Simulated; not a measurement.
# P_Al (+1) in a 80-atom cell of Al2O3 (R-3c), part 2 of 2

How does the lattice of Al2O3 (R-3c) respond to P_Al at charge +1, and which states lie at the filling edge? The model is a cell of 80 host atoms with 1 Al taken out and 1 P put in.

Plane-wave PAW DFT, PBEsol; relaxation and single points of a defect supercell at fixed charge in a uniform background.

So far: Set-up; Geometry, PBEsol.

## Step 3: Single point

Level of this step: plane-wave PAW DFT, PBEsol; single point of a charged defect supercell on the structure relaxed with PBEsol; PAW set soft_1.

Defect states can disperse in a cell of this size, so the energy is taken again at a 2×2×2 shifted mesh, on the relaxed structure. This run also reports how far each state near the gap is spread, and the spin density at the nuclei.

The sampling is now a 2×2×2 shifted mesh.

Input file qp1_M1.point/input.yaml:

```yaml
crystal:
  checkpoint: "../qp1_M1.relax.run"
  host: checkpoint
total_charge: 1
basis:
  ecutwfc: 420
  xc_grid: 2
hamiltonian:
  xc: pbesol
  pseudopotentials: { kind: paw, paw: { folder: soft_1 }, xc_functional: pbe }
kpoints:
  mp_grid: { grid: [2, 2, 2], shift: [0.5, 0.5, 0.5] }
magnetization:
  spin_polarized: true
  initial_magnetization: 1
  spin_locking: { lock_magnetization: hard }
scf:
  occupations: { method: fermi_dirac, width: 0.01 }
  max_iter: 80
output:
  forces: true
  eigenvalues: true
  charged_corrections:
    epsilon: [3.29, 3.29, 3.26]
    static_epsilon: [9.66, 9.66, 11.75]
    defect_position: [0.426023, 0.426023, 0.426023]
  eigenstates: { localisation: true }
  populations: true
  efg: {}
checkpoint:
  read: "../qp1_M1.relax.run"
  write: "../qp1_M1.point.run"
  compress: false
  write_wavefunctions: false
  write_every: 100000
```

Launch:

```bash
$ dft run input.yaml --threads 4 --pin off --max-ram 7536MiB --backend cpu --events-out ev --progress --plain --runs-dir out
```

Numbers of over 12 decimals in the logs are rounded to 6 here.

What it wrote:

```text
[...]
Warning: the atoms were moved onto the symmetric positions of the space group found under crystal.symmetry.tolerance 1.0e-5 (fractional; [...]
Warning: checkpoint.read: the run can stay near the saved state's solution: 65 site(s) moved relative to the saved geometry (max |Δs| = 7.415e-6 fractional); [...]
crystal.checkpoint: the structure is that of <dir>, a `relax` run, at its step 13: its result, under pbesol at a charge of 1 e; 80 atoms read, 0 with a starting moment; crystal.structure_sha256 for this input is
[...]
Crystal: 80 atoms, lattice volume = 684.717 Å³
Basis set: ecut = 420 eV, 13355 PW (Γ), exchange–correlation on 144×144×144 points (8 copies of the dense FFT grid, shifted against one another)
Bands: 273, of which v1, the nominal top of the filled ones, is band 193 counted from 1 (192 counted from 0)
Symmetry: 3 space group operations
[...]
k-points: 2 of 8 (time reversal used)
[...]
Starting moments: Σ|m| = 1 μB on 80 of 80 sites; this step starts from the density that it was given
[...]
SCF iter   6: F=-44050.594495 eV  HF=-44050.594495 eV  |F-HF|=4.95e-9  |Δ(HF+E_count)|=   1.05e-7  Δρ=1.31e-6 (↑1.31e-6 ↓1.22e-6)  dr2=3.39e-8  dr2_m=6.40e-10  M=1.000 μB ∫|m|=1.048 μB  ethr=2.60e-11  ⟨swp⟩=13.0  Hψ=6036  notcnv=0
SCF 1 converged in 6 iterations: F = -44050.594495 eV  dr2 = 3.39e-8
[...]
SCF converged after 6 iterations
Stability checked in part: among states of this total moment the steps that led to this state did not find it unstable. No probe was made; neither looks for a lower state of another moment (fixed_total_moment; see scf.lower_state_search)
Magnetization: 1.0000 μB (193.0000 up, 192.0000 down)
Absolute magnetization: 1.0502 μB (∫|ρ↑−ρ↓|, with the PAW one-centre terms)
[...]
Per-site moments (μB) at R_I (Å): [(-0.000465831, 0.778824), (0.192143, 0.690826), (8.568150738718825e-5, 0.764794), [... 77 left out ...]
Free energy (F): -44050.594495 eV
[...]
Internal energy: -44050.594495 eV  (E = F + TS)
E sigma→0 (E₀):  -44050.594495 eV
Fermi energy:    11.211144 (↑ 12.377675, ↓ 9.583155) eV
[...]
--- Forces (eV/Å), atoms counted from 1 ---
  atom   1  Al    -0.00000000    -0.00000000     0.01882467
  atom   2  P      0.00000000     0.00000000     0.00953880
  [... 15 atoms left out ...]
  atom  18  O      0.00212631    -0.01573584    -0.01765975
  [... 1 atom left out ...]
  atom  20  O     -0.01847440    -0.01100581     0.02527860
  [... 4 atoms left out ...]
  atom  25  O     -0.01469079     0.00602648    -0.01765975
  atom  26  O     -0.00029411     0.02150221     0.02527860
  [... 6 atoms left out ...]
  atom  33  Al     0.00880692     0.00781904    -0.00166256
  [... 13 atoms left out ...]
  atom  47  O      0.01256448     0.00970936    -0.01765975
  [... 1 atom left out ...]
  atom  49  O      0.01876852    -0.01049639     0.02527860
  [... 3 atoms left out ...]
  atom  53  Al    -0.01117495     0.00371749    -0.00166256
  [... 27 atoms left out ...]
  max |Σ_I F_I| component: 6.47e-6 eV/Å
--- PAW observables at the nuclei: V_zz in 10²¹ V/m², potentials from the cell's mean, atoms counted from 1 ---
  atom   1  Al V_zz =    +0.513453   η = 0.0000   by run symmetry: allowed
            electrostatic potential = -1231.594183 V   contact ρ = 10081.441833 e/Å³   contact ρ_s (e/Å³): all electrons -0.000182, valence +0.000234
  atom   2  P  V_zz =    -5.407233   η = 0.0000   by run symmetry: allowed
[...]
atom  18  O  V_zz =    -3.587226   η = 0.4814   by run symmetry: allowed
[...]
atom  20  O  V_zz =    +9.367292   η = 0.4928   by run symmetry: allowed
[...]
atom  25  O  V_zz =    -3.587226   η = 0.4814   by run symmetry: allowed
[...]
atom  26  O  V_zz =    +9.367292   η = 0.4928   by run symmetry: allowed
[...]
atom  33  Al V_zz =    +1.543050   η = 0.3308   by run symmetry: allowed
[...]
atom  47  O  V_zz =    -3.587226   η = 0.4814   by run symmetry: allowed
[...]
atom  49  O  V_zz =    +9.367292   η = 0.4928   by run symmetry: allowed
[...]
atom  53  Al V_zz =    +1.543050   η = 0.3308   by run symmetry: allowed
[...]
F Makov-Payne    = n/a  (the rows are of the electrons' constant alone; dft place-levels tells what screens the charge)
[...]
--- Band table (eV) ---
[...]
[... further k-points left out ...]
--- Löwdin populations: 80 sites ---
  site symbol       q [e]    m [muB]
     0     Al      1.7595    -0.0039
     1      P      3.4107     0.4975
  [... 15 atoms left out ...]
    17      O      6.7467     0.0977
  [... 1 atom left out ...]
    19      O      6.6546     0.0424
  [... 4 atoms left out ...]
    24      O      6.7467     0.0977
    25      O      6.6546     0.0424
  [... 6 atoms left out ...]
    32     Al      1.7416    -0.0018
  [... 13 atoms left out ...]
    46      O      6.7467     0.0977
  [... 1 atom left out ...]
    48      O      6.6546     0.0424
  [... 3 atoms left out ...]
    52     Al      1.7416    -0.0018
  [... 27 atoms left out ...]
  spilling = 0.008065 (of n_electrons = 385.000000)
```

Elapsed: 77 s, on 4 threads of Arm Neoverse V1, shared host; peak memory 3.6 GiB; 4.7 min of CPU time.

Under PBEsol at a 2×2×2 shifted mesh the largest force component on this structure is 0.03 eV/Å.

From eigenstates.tsv, first k-point; energies on the run's zero. The participation number counts the atoms that a state is spread over, of 80; bands count from 0.

```csv
spin,band,energy (eV),occupation,participation,largest share on,share
down,186,7.314,1.00,43.4,O6,0.04
down,187,7.342,1.00,33.0,O17,0.06
down,188,7.366,1.00,34.7,O18,0.07
down,189,7.385,1.00,27.5,O40,0.08
down,190,7.561,1.00,35.4,O40,0.05
down,191,7.576,1.00,34.9,O18,0.06
down,192,11.588,0.00,5.9,P2,0.35
down,193,13.977,0.00,70.3,P2,0.04
down,194,15.100,0.00,28.2,P2,0.14
down,195,15.533,0.00,9.4,P2,0.28
down,196,15.557,0.00,9.4,P2,0.28
up,187,7.314,1.00,37.7,O15,0.04
up,188,7.333,1.00,28.4,O40,0.08
up,189,7.342,1.00,33.9,O17,0.06
up,190,7.537,1.00,35.5,O6,0.05
up,191,7.543,1.00,40.8,O40,0.04
up,192,10.787,1.00,5.9,P2,0.34
up,193,13.921,0.00,69.8,P2,0.04
up,194,15.042,0.00,24.8,P2,0.15
up,195,15.210,0.00,7.5,P2,0.33
up,196,15.233,0.00,7.4,P2,0.33
up,197,15.736,0.00,41.1,P2,0.10
```

Under PBEsol at the first k-point of a 2×2×2 shifted mesh, the highest filled state is spin up, spread over 6 of 80 atoms, and the lowest empty one, 0.80 eV above it, is spin down, spread over 6 of 80 atoms.

Löwdin populations of the atoms near the centre, and their excess over far atoms of the same element, which can also hold differences between inequivalent host sites (the log counts sites from 0):

```csv
atom,distance from the centre (Å),electrons,excess
P2,0.16,3.411,-
O20,1.75,6.655,-0.116
O49,1.75,6.655,-0.116
O26,1.75,6.655,-0.116
O18,2.07,6.747,-0.024
O25,2.07,6.747,-0.024
O47,2.07,6.747,-0.024
Al1,2.61,1.760,0.022
```

The largest moments in the atoms' spheres: P2 0.19, O47 0.09, O18 0.09, O25 0.09, O20 0.05, O26 0.05 μB.

Isotropic hyperfine couplings from the contact spin densities (Fermi contact term with core polarisation, no dipolar part), the largest:

```csv
atom,isotope,distance from the centre (Å),contact spin density (e/Å³),A (MHz)
P2,31P,0.16,23.3,6245.5
O18,17O,2.07,0.716,-64.3
O25,17O,2.07,0.716,-64.3
O47,17O,2.07,0.716,-64.3
O20,17O,1.75,0.648,-58.2
O26,17O,1.75,0.648,-58.2
O49,17O,1.75,0.648,-58.2
Al34,27Al,3.56,0.0446,7.7
Al54,27Al,3.56,0.0446,7.7
Al64,27Al,3.57,0.0446,7.7
```

From the caveats of place-levels on the PBEsol run of this state at a 2×2×2 shifted mesh, each cut to its opening words:

- charge +1 (1 μB): the far atoms show a dipole or second moment of the defect's charge, for which the correction takes or leaves out 0.111 eV: further moments aren't read, and [...]

## Step 4: Summary of results

- charge: +1
- total moment: 1.00 μB, locked in the input
- energy gained in the first finished relaxation of this state as set up: 2.26 eV, from the randomly displaced start
- largest displacement from the ideal sites: 0.16 Å
- neighbours of P2: O 1.67, O 1.67, O 1.67, O 2.18, O 2.18, O 2.18 Å
- move of P2 off its site: 0.16 Å
- highest filled state at the first k-point: spin up, spread over 6 of 80 atoms
- lowest empty state at the first k-point: 0.80 eV above it, spin down, spread over 6 of 80 atoms
- largest moment in an atom's sphere: 0.19 μB on P2
- largest contact hyperfine coupling: 6245 MHz (31P, P2)

At charge +1 the cell relaxes by 2.26 eV from its start (a figure that depends in part on that start) in its first finished relaxation; after the last one (PBEsol) atoms stand up to 0.16 Å from the ideal sites; at the first k-point the highest filled state is spread over 6 of 80 atoms and the lowest empty one lies 0.80 eV above it. place-levels (PBEsol) holds charge +1 at 1 μB, and puts (+2/+1) at 3.79 eV (no change of the lowest state) and (+1/0) at 3.17 eV (no change of the lowest state) above the valence top, with a gap of 6.04 eV. The energy fell by 2.260 eV from the randomly displaced start; against the sites as typed, P2 ends farthest off, by 0.16 Å, once the mean shift is taken out. Against a neutral run at the same places, place-levels reads the difference in charge as narrow (1.14 Å where it is widest against the cell, wide from 1.36 Å); the carrier so read can be that of either run. Limits: PBEsol makes the gap too small and tends to spread out bound carriers.

[Logs are printed without paths, hosts, clocks, repeated set-up lines and the standing remarks that a program may print on its own settings, such as how far it seeks lower states.]

[Hosts, paths, dates, database ids (printed as entryN), source tags and the programs' standing remarks are cut or masked in the printed files.]

[A defect's name tells the site on which it was built; relaxed atoms can leave that site.]

[For some hosts the program warned that the k-mesh of the response run may be too coarse for force constants and the static dielectric constant; such warnings are not shown here.]
